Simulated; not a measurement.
# Vibrations at H_S in Al2ZnS4 (Fd-3m)

Which modes are local to H_S in Al2ZnS4 (Fd-3m), and how do they shift with mass?

Program: an electronic-structure code. Level of theory: plane-wave PAW DFT, PBEsol; finite-displacement force constants among the atoms nearest to a defect, the others at rest; PAW set soft_1. Results are calculated unless marked as measured.

## 1. The structure

The cell holds 56 atoms: 16 Al, 8 Zn, 31 S and 1 H. Cell: a = 9.974 Å, b = 9.974 Å, c = 9.974 Å, α = 90.0°, β = 90.0°, γ = 90.0°. It derives from Al2ZnS4 (space group Fd-3m). Nearest the centre at fractional (0.384, 0.616, 0.616): H26 at 0.37 Å, Zn18 at 2.03 Å, Al1 at 2.60 Å, Al12 at 2.60 Å, Al6 at 2.60 Å, S51 at 3.17 Å, S33 at 3.17 Å, S56 at 3.18 Å. The cell carries charge +1.

The cell's shortest repeat is 10.0 Å.

## 2. Vibrational modes, charge +1

Displacing only the atoms next to the defect is far cheaper than the whole cell and serves for modes that stay there; each atom costs up to six self-consistent solves.

The 5 atoms nearest to the defect's light atom are displaced in turn, the others stay at rest.

Input file phon.qp1/input.yaml:

```yaml
crystal:
  lattice:
    - [9.97351626, 0.0, 0.0]
    - [0.0, 9.97351626, 0.0]
    - [0.0, 0.0, 9.97351626]
  atoms:
    - { symbol: Al, position: [0.37382556728, 0.35592056482, 0.62587569826] }
    - { symbol: Al, position: [0.37371368115, 0.8759269589, 0.12169242945] }
    - { symbol: Al, position: [0.87432662193, 0.37560954002, 0.12535296601] }
    - { symbol: Al, position: [0.87798142519, 0.87594831025, 0.62594821105] }
    - { symbol: Al, position: [0.37371419782, 0.12219977084, 0.87548453182] }
    - { symbol: Al, position: [0.37378465903, 0.62642541685, 0.35571504697] }
    - { symbol: Al, position: [0.87427797366, 0.12593848915, 0.37511299615] }
    - { symbol: Al, position: [0.87806184241, 0.62651092432, 0.87549199051] }
    - { symbol: Al, position: [0.12423309918, 0.12220825908, 0.62594864477] }
    - { symbol: Al, position: [0.12428263643, 0.62650138568, 0.12169913886] }
    - { symbol: Al, position: [0.62458997646, 0.12587647709, 0.12537071387] }
    - { symbol: Al, position: [0.64426384804, 0.62634539646, 0.62588568111] }
    - { symbol: Al, position: [0.12364757172, 0.37672780829, 0.87602365792] }
    - { symbol: Al, position: [0.12361306245, 0.87659556537, 0.37615339803] }
    - { symbol: Al, position: [0.62328141175, 0.37692517958, 0.37635173377] }
    - { symbol: Al, position: [0.62348936627, 0.87656770457, 0.876011949] }
    - { symbol: Zn, position: [0.2481043205, 0.25178373457, 0.25121353805] }
    - { symbol: Zn, position: [0.2663177173, 0.7338822502, 0.73323298498] }
    - { symbol: Zn, position: [0.74849771745, 0.25176605947, 0.75156752769] }
    - { symbol: Zn, position: [0.74844861958, 0.75212535261, 0.25122026291] }
    - { symbol: Zn, position: [-5.075181e-05, 0.00028228569, -0.00025787637] }
    - { symbol: Zn, position: [0.00495158696, 0.49654444396, 0.49607266573] }
    - { symbol: Zn, position: [0.50366515672, -0.00474965139, 0.49602213817] }
    - { symbol: Zn, position: [0.503603957, 0.49663232815, -0.00522547892] }
    - { symbol: S, position: [0.38287493565, 0.11722479504, 0.11675292862] }
    - { symbol: H, position: [0.36269442861, 0.63747606365, 0.63641174168] }
    - { symbol: S, position: [0.88296746845, 0.11722633503, 0.61685269277] }
    - { symbol: S, position: [0.88299326375, 0.61733039286, 0.11674823546] }
    - { symbol: S, position: [0.3652615555, 0.3662498489, 0.86258358669] }
    - { symbol: S, position: [0.36524093629, 0.86313670585, 0.36571375373] }
    - { symbol: S, position: [0.86343175056, 0.36739435285, 0.36680030007] }
    - { symbol: S, position: [0.86484436051, 0.86622685395, 0.86569845529] }
    - { symbol: S, position: [0.38070268857, 0.39111731777, 0.39065247928] }
    - { symbol: S, position: [0.38336214197, 0.88161070774, 0.88112145503] }
    - { symbol: S, position: [0.88308492936, 0.38592661685, 0.8843940856] }
    - { symbol: S, position: [0.88306109364, 0.88493390793, 0.38534471571] }
    - { symbol: S, position: [0.3667813001, 0.12492885064, 0.63295255916] }
    - { symbol: S, position: [0.36680954414, 0.63339037493, 0.12462777165] }
    - { symbol: S, position: [0.86530514677, 0.13489652076, 0.13438161541] }
    - { symbol: S, position: [0.87526242168, 0.63340990967, 0.63295083451] }
    - { symbol: S, position: [0.1370992641, 0.36620752737, 0.63444390732] }
    - { symbol: S, position: [0.13399535408, 0.86622190645, 0.13482145574] }
    - { symbol: S, position: [0.63283629936, 0.36735267863, 0.13622387403] }
    - { symbol: S, position: [0.63396131899, 0.86306425033, 0.63443288377] }
    - { symbol: S, position: [0.1339919197, 0.1353808307, 0.86570103404] }
    - { symbol: S, position: [0.13707534254, 0.6349739504, 0.36573461912] }
    - { symbol: S, position: [0.63282953794, 0.13676505365, 0.36680859299] }
    - { symbol: S, position: [0.63396278375, 0.6349472041, 0.86258769974] }
    - { symbol: S, position: [0.11531163915, 0.38591402211, 0.11657498385] }
    - { symbol: S, position: [0.11853293901, 0.88166932689, 0.61628358317] }
    - { symbol: S, position: [0.60907655582, 0.3911105131, 0.61895914146] }
    - { symbol: S, position: [0.61429244245, 0.88488435838, 0.11657808283] }
    - { symbol: S, position: [0.11528244538, 0.11715494623, 0.38534770182] }
    - { symbol: S, position: [0.11863870029, 0.61685718348, 0.88111984711] }
    - { symbol: S, position: [0.61429736587, 0.11714749252, 0.88439850935] }
    - { symbol: S, position: [0.60906583806, 0.61951776571, 0.39065746232] }
  host:
    repeats: [1, 1, 1]
    atoms:
      - { symbol: Al, position: [0.375, 0.375, 0.625] }
      - { symbol: Al, position: [0.375, 0.875, 0.125] }
      # ... 54 more atoms of the perfect host
total_charge: 1
basis:
  ecutwfc: 420
  xc_grid: 2
hamiltonian:
  xc: pbesol
  pseudopotentials: { kind: paw, paw: { folder: soft_1 }, xc_functional: pbe }
kpoints:
  mp_grid: { grid: [1, 1, 1] }
scf:
  occupations: { method: fermi_dirac, width: 0.01 }
  max_iter: 100
output: {}
checkpoint:
  read: "../qp1.relax_smeared.run"
  write: "../phon.qp1.run"
  compress: false
  write_wavefunctions: false
  write_every: 100000
phonons:
  supercell: [1, 1, 1]
  displaced_sites: [0, 5, 11, 17, 25]
```

Run with:

```sh
dft run input.yaml --threads 4 --pin off --max-ram 7536MiB --backend cpu --events-out ev --progress --plain --runs-dir out
```

Numbers of over 12 decimals in the logs are rounded to 6 here.

Log:

```text
[... repeated set-up lines and file paths are left out, and long positions are rounded to six places ...]
Engine: dft, aarch64-unknown-linux-gnu
Pseudopotentials: kind: paw
Pseudopotential: Al, paw, valence charge 3, recommended cutoff 420 eV (normal), soft_1/Al.paw
Pseudopotential: Zn, paw, valence charge 12, recommended cutoff 420 eV (normal), soft_1/Zn.paw
Pseudopotential: S, paw, valence charge 6, recommended cutoff 420 eV (normal), soft_1/S.paw
Pseudopotential: H, paw, valence charge 1, recommended cutoff 420 eV (normal), soft_1/H.paw
Functional definition: PBEsol
  exchange = pbesol_x
  correlation = pbesol_c
Crystal: 56 atoms, lattice volume = 992.076 Å³
Basis set: ecut = 420 eV, 19381 PW (Γ), exchange–correlation on 144×144×144 points (8 copies of the dense FFT grid, shifted against one another)
Bands: 221, of which v1, the nominal top of the filled ones, is band 165 counted from 1 (164 counted from 0)
Symmetry: 1 space group operations
k-points: 1
Non-local potential: Al, projectors of the file, l = 0: 2, l = 1: 2, l = 2: 1
Non-local potential: Zn, projectors of the file, l = 0: 2, l = 1: 2, l = 2: 3, l = 3: 1
Non-local potential: S, projectors of the file, l = 0: 2, l = 1: 2, l = 2: 1
Non-local potential: H, projectors of the file, l = 0: 2, l = 1: 1
PAW form: soft (Blöchl's): semilocal exchange-correlation on the pseudo side does not see the compensation charge
PAW frozen core: Al, regenerated for the run's functional, and the local potential with it (the file was generated under x = pbe(κ = 0.804, μ = 0.219515), c = pbe(β = 0.066725))
PAW frozen core: Zn, regenerated for the run's functional, and the local potential with it (the file was generated under x = pbe(κ = 0.804, μ = 0.219515), c = pbe(β = 0.066725))
PAW frozen core: S, regenerated for the run's functional, and the local potential with it (the file was generated under x = pbe(κ = 0.804, μ = 0.219515), c = pbe(β = 0.066725))
PAW one-centre angular grid: Al, 110 points (default); XC on 64 Gauss nodes
PAW one-centre angular grid: Zn, 590 points (default); XC on 64 Gauss nodes
PAW one-centre angular grid: S, 110 points (default); XC on 64 Gauss nodes
PAW one-centre angular grid: H, 110 points (default); XC on 64 Gauss nodes
Initial density: read from a saved state, or passed on in memory by an earlier SCF of this step, an earlier step, the calling program or the single point that the run made first
Initial wavefunctions: those read from a saved state, or passed on in memory by an earlier step or the calling program
Functional: x = pbesol(κ = 0.804, μ = 0.123457), c = pbesol(β = 0.046)
iter 1 solved again at ethr=1.59e-11 eV; its pass at ethr=3.10e-3 eV (dr2=5.25e-8 eV) is discarded
SCF iter   1: F=—  HF=-62150.352143 eV  |F-HF|=—  |Δ(HF+E_count)|=         —  Δρ=1.75e-6  dr2=5.22e-8  ethr=1.59e-11  ⟨swp⟩=2.0  Hψ=618  notcnv=0
preconditioner: auto → Resta (q_TF=auto, 2.271 Å⁻¹)  ε∞=5.2  [insulator: Δε(μ)=2.479 eV  Ē_g=10.498 eV  σ=0.010 eV  W_gap=1.00  n_scr=178 (ndim 8)  ℏωp=21.4 eV  f_vac=0.000  D(μ)=0.00/eV (n_scr^D=0)  ε∞_Penn≈5.2]
SCF iter   2: F=—  HF=-62150.352143 eV  |F-HF|=—  |Δ(HF+E_count)|=   1.63e-9  Δρ=1.13e-6  dr2=2.41e-8  ethr=1.58e-11  ⟨swp⟩=1.0  Hψ=221  notcnv=0
SCF iter   3: F=—  HF=-62150.352143 eV  |F-HF|=—  |Δ(HF+E_count)|=   5.58e-9  Δρ=1.01e-6  dr2=5.86e-9  ethr=7.29e-12  ⟨swp⟩=2.0  Hψ=335  notcnv=0
SCF iter   4: F=—  HF=-62150.352143 eV  |F-HF|=—  |Δ(HF+E_count)|=   2.36e-9  Δρ=1.65e-7  dr2=2.89e-10  ethr=1.78e-12  ⟨swp⟩=2.0  Hψ=354  notcnv=0
SCF iter   5: F=-62150.352143 eV  HF=-62150.352143 eV  |F-HF|=8.73e-11  |Δ(HF+E_count)|=  5.82e-11  Δρ=9.73e-8  dr2=5.95e-11  ethr=1.00e-12  ⟨swp⟩=5.0  Hψ=827  notcnv=0
SCF 1 converged in 5 iterations: F = -62150.352143 eV  dr2 = 5.95e-11
[...]
SCF 7 converged in 10 iterations: F = -62150.352113 eV  dr2 = 1.61e-13
[...]
SCF 8 converged in 9 iterations: F = -62150.352138 eV  dr2 = 4.76e-12
[...]
SCF 9 converged in 10 iterations: F = -62150.352132 eV  dr2 = 3.03e-13
[...]
SCF 10 converged in 9 iterations: F = -62150.352132 eV  dr2 = 3.55e-12
[...]
SCF 11 converged in 10 iterations: F = -62150.352137 eV  dr2 = 2.97e-13
[...]
SCF 12 converged in 9 iterations: F = -62150.352138 eV  dr2 = 3.53e-12
[...]
SCF 13 converged in 10 iterations: F = -62150.352131 eV  dr2 = 3.08e-13
[...]
SCF 14 converged in 9 iterations: F = -62150.352110 eV  dr2 = 3.25e-12
[...]
SCF 27 converged in 10 iterations: F = -62150.352109 eV  dr2 = 2.40e-13
[...]
SCF 28 converged in 9 iterations: F = -62150.352110 eV  dr2 = 4.07e-12
[...]
SCF 29 converged in 10 iterations: F = -62150.352110 eV  dr2 = 2.23e-13
[...]
SCF 30 converged in 9 iterations: F = -62150.352110 eV  dr2 = 4.22e-12
[...]
SCF 31 converged in 10 iterations: F = -62150.352110 eV  dr2 = 2.36e-13
SCF converged after 5 iterations
Free energy (F): -62150.352143 eV
Harris-Foulkes:  -62150.352143 eV  (|F-HF|=8.73e-11)
Internal energy: -62150.352143 eV  (E = F + TS)
E sigma→0 (E₀):  -62150.352143 eV
Fermi energy:    7.220005 eV
--- Per-component energies (eV) ---
  E_band       = 244.629680
  E_kinetic    = 4890.517935
  E_local      = -22279.592367  (includes V_loc(G=0)·N_el)
  E_nonlocal   = 7780.523198
  E_hartree    = 8520.236849
  E_xc         = -3978.806684
  E_vxc        = -3481.118138  (∫ρ·V_xc dr)
  E_paw        = -40542.692579  (= ΣΔE_a)
  E_vpaw       = -3706.170990  (= ΣTr[D̂ρ^β])
  E_aug_tail   = -0.002727  (compensation charges beyond the density's cutoff)
  E_ewald      = -16549.141271
  E_core_change = 8.605502  (= ΣΔE_core)
  E_smearing   = -0.000000  (= −TS)
  E_closure    = 0.000000  (closes the sum)
  E_deformation_potential = 13.178414  (in the stress; not in F)
  Σ components = -62150.352143   (vs F -62150.352143, Δ=0.00e0)
--- Forces (eV/Å), atoms counted from 1 ---
  atom   1  Al     0.00058522    -0.00317857     0.00012701
  atom   2  Al     0.00180791    -0.00180601    -0.00419965
  [... 3 atoms left out ...]
  atom   6  Al    -0.00007276    -0.00065582    -0.00669765
  [... 5 atoms left out ...]
  atom  12  Al     0.00317155     0.00001151    -0.00008265
  [... 5 atoms left out ...]
  atom  18  Zn    -0.00274521     0.00437534     0.00475294
  [... 7 atoms left out ...]
  atom  26  H      0.00134874    -0.00100880     0.00137336
  [... 2 atoms left out ...]
  atom  29  S     -0.00004237     0.00172668    -0.00073225
  [... 3 atoms left out ...]
  atom  33  S      0.00004560     0.00250807     0.00128237
  [... 14 atoms left out ...]
  atom  48  S      0.00025436     0.00062364    -0.00087821
  [... 2 atoms left out ...]
  atom  51  S     -0.00102312     0.00137611    -0.00049384
  [... 4 atoms left out ...]
  atom  56  S     -0.00030420    -0.00109215     0.00070263
  max |Σ_I F_I| component: 9.04e-7 eV/Å
--- Band table (eV) ---
  k-point 0: bands = ["-7.8259", "-7.1001", "-7.0999", "-7.0684", [... 213 left out ...] "13.2884", "13.3859", "13.3863", "13.4378"]
--- Phonons: 30 displaced members + reference (amplitude 0.0025 Å, Σ member SCF iterations 285) ---
  symmetry images taken by strict's conditions (phonons.symmetry_images: auto; settled by no image being taken that strict refuses)
  force constants formed among 5 of 56 sites (Al 0, Al 5, Al 11, Zn 17, H 25); the other 51 at rest. The modes move the named sites alone.
  the frequencies, the zero-point energy and the sums are of the block with the acoustic sum rule laid on its rows. Row sums over every site: 1.3e-4 eV/Å² at the most
  transpose residual: 1.7e-5 eV/Å²
  largest component of a force at the reference: 6.7e-3 eV/Å on a named site, 5.2e-3 eV/Å on a site at rest
  frequencies among the named sites at Γ of the cell (cm⁻¹): 126.79 134.29 134.52 259.78 260.69 286.15 298.93 311.96 311.97 345.92 346.00 370.95 518.16 518.91 1270.02
  unstable modes among the named sites: 0
  frequencies as built, with no sum rule (cm⁻¹): 126.79 134.29 134.51 259.78 260.69 286.15 298.93 311.96 311.97 345.92 346.00 370.95 518.16 518.92 1270.03
  zero-point energy: 0.340649 eV/cell   skipped modes (ω ≤ 0): 0
  not written: the harmonic force-constant file, the file of eigenvectors (these modes' are written with the force constants), the density of states and the dispersion, which are of every site
```

It took 2.9 min on 4 threads of Arm Neoverse V1, shared host; peak memory 1.1 GiB.

Frequencies (cm⁻¹): 127, 134, 135, 260, 261, 286, 299, 312, 312, 346, 346, 371, 518, 519, 1270.

The highest modes, neighbours within 0.3 cm⁻¹ together, with the atoms that hold the largest share of the mass-weighted motion:

```tsv
mode (cm⁻¹)	modes	mostly on	share
1270	1	H26	0.99
519	1	H26	0.96
518	1	H26	0.96
371	1	3 Al atoms	1.00
346	2	3 Al atoms	1.00
312	2	3 Al atoms	1.00
299	1	3 Al atoms	1.00
286	1	3 Al atoms	1.00
261	1	2 Al atoms	0.96
260	1	3 Al atoms	0.96
```

Displacements in the mode at 1270 cm⁻¹, the longest set to 1:

```tsv
atom	x	y	z
H26	-0.58	0.58	0.58
```

The same force constants with one atom's mass changed (harmonic; one of equivalent atoms and modes; a selection: the three modes with most weight on each atom were tried, and rows pass where the shift fits the atom's share). 0.113 u is the muon, whose zero-point motion makes the harmonic value poor.

```tsv
atom	mass (u)	new mass (u)	mode (cm⁻¹)	with the new mass (cm⁻¹)	old over new
H26	1.008	0.113	1270	3765	0.337
H26	1.008	0.113	519	1526	0.340
H26	1.008	0.113	518	1523	0.340
H26	1.008	2.014	1270	904	1.404
H26	1.008	2.014	519	378	1.372
H26	1.008	3.016	1270	744	1.707
H26	1.008	3.016	519	322	1.612
```

## 3. Outcome

- atoms displaced: 5
- highest modes: 1270, 519, 518, 371 cm⁻¹
- highest mode lies on: H26, share 0.99

**Reading.** The highest mode among the displaced atoms lies at 1270 cm⁻¹, with a share of 0.99 on H26. More than 3 % above the host's highest zone-centre mode (472 cm⁻¹, from a linear-response run of the host's unit cell, which may be at another functional or a lower cutoff, so it is good to some per cent) lie 1270 cm⁻¹ (H26), 519 cm⁻¹ (H26), 518 cm⁻¹ (H26). A mode above the host's spectrum can't spread into the crystal, and holding atoms can only lower the highest mode, so that one is local unless the host has higher modes off the zone centre. In the relaxed cell the nearest neighbours of H26 are Zn18 at 1.67 Å, Al6 at 2.80 Å and Al1 at 2.81 Å. Deuterium moves the 1270 cm⁻¹ mode to 904 cm⁻¹, a ratio of 1.404 against √2 = 1.414 for a hydrogen on a fixed wall. Limits: harmonic modes at zero temperature, the far atoms held, one cell of 56 atoms sampled at the zone centre, and PBEsol's own bond lengths, which move frequencies by a few per cent.

[Logs are printed without paths, hosts, clocks, repeated set-up lines and the standing remarks that a program may print on its own settings, such as how far it seeks lower states.]

[Hosts, paths, dates, database ids (printed as entryN), source tags and the programs' standing remarks are cut or masked in the printed files.]

[For some hosts the program warned that the k-mesh of the response run may be too coarse for force constants and the static dielectric constant; such warnings are not shown here.]
